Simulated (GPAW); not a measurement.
Planning a run of GPAW 26.7.0 on BN (Qingsongite). The input:

```python
import json
import numpy as np
from gpaw.mpi import world
from gpaw.response.g0w0 import G0W0

gw = G0W0('full.gpw',
    filename='gw',
    kpts=[0, 24],
    bands=(2, 6),
    ecut=210,
    nbands=81,
    integrate_gamma='WS',
    frequencies={'type': 'nonlinear', 'domega0': 0.1, 'omega2': 15.0},
    eta=0.1,
    nblocksmax=True)
gw.calculate()
res = {mode: {k: v for k, v in r.items() if k != 'sigma_eskwn'}
       for mode, r in gw.all_results.items()}

if world.rank == 0:
    with open('result.json', 'w') as f:
        json.dump(res, f, default=lambda x: x.tolist())
```

```sh
mpirun -n 4 gpaw python run.py
```

The stored states that it reads are on a 8×8×8 mesh. The structure is cubic, space group F-43m (No. 216). The conventional cell has a = 3.615 Å, b = 3.615 Å, c = 3.615 Å, α = 90.00°, β = 90.00°, γ = 90.00°. Nearest to B lie 4 N at 1.57 Å. N has 4 B at 1.57 Å nearest. Farther neighbours and most contacts between anions are not listed.

Q: How long will it take on 4 MPI ranks of Intel Xeon Platinum 8488C (Sapphire Rapids), shared host, and how much memory?

It took 1.8 min; on shared hardware allow 54 s to 3.6 min. Peak host memory was 1.1 GiB.

The screening grows as filled bands × empty bands × pairs of k points, times the square of the screening basis for the matrix.

[Paths, hosts, dates, memory and timing lines, banners, echoed tables and standing remarks are left out of the program output.]

[Logs are printed without paths, hosts, clocks, repeated set-up lines and the standing remarks that a program may print on its own settings, such as how far it seeks lower states.]

[Runs of the session that timed out or met a known fault of the program may be left out.]

[Hosts, paths, dates, database ids (printed as entryN), source tags and the programs' standing remarks are cut or masked in the printed files.]
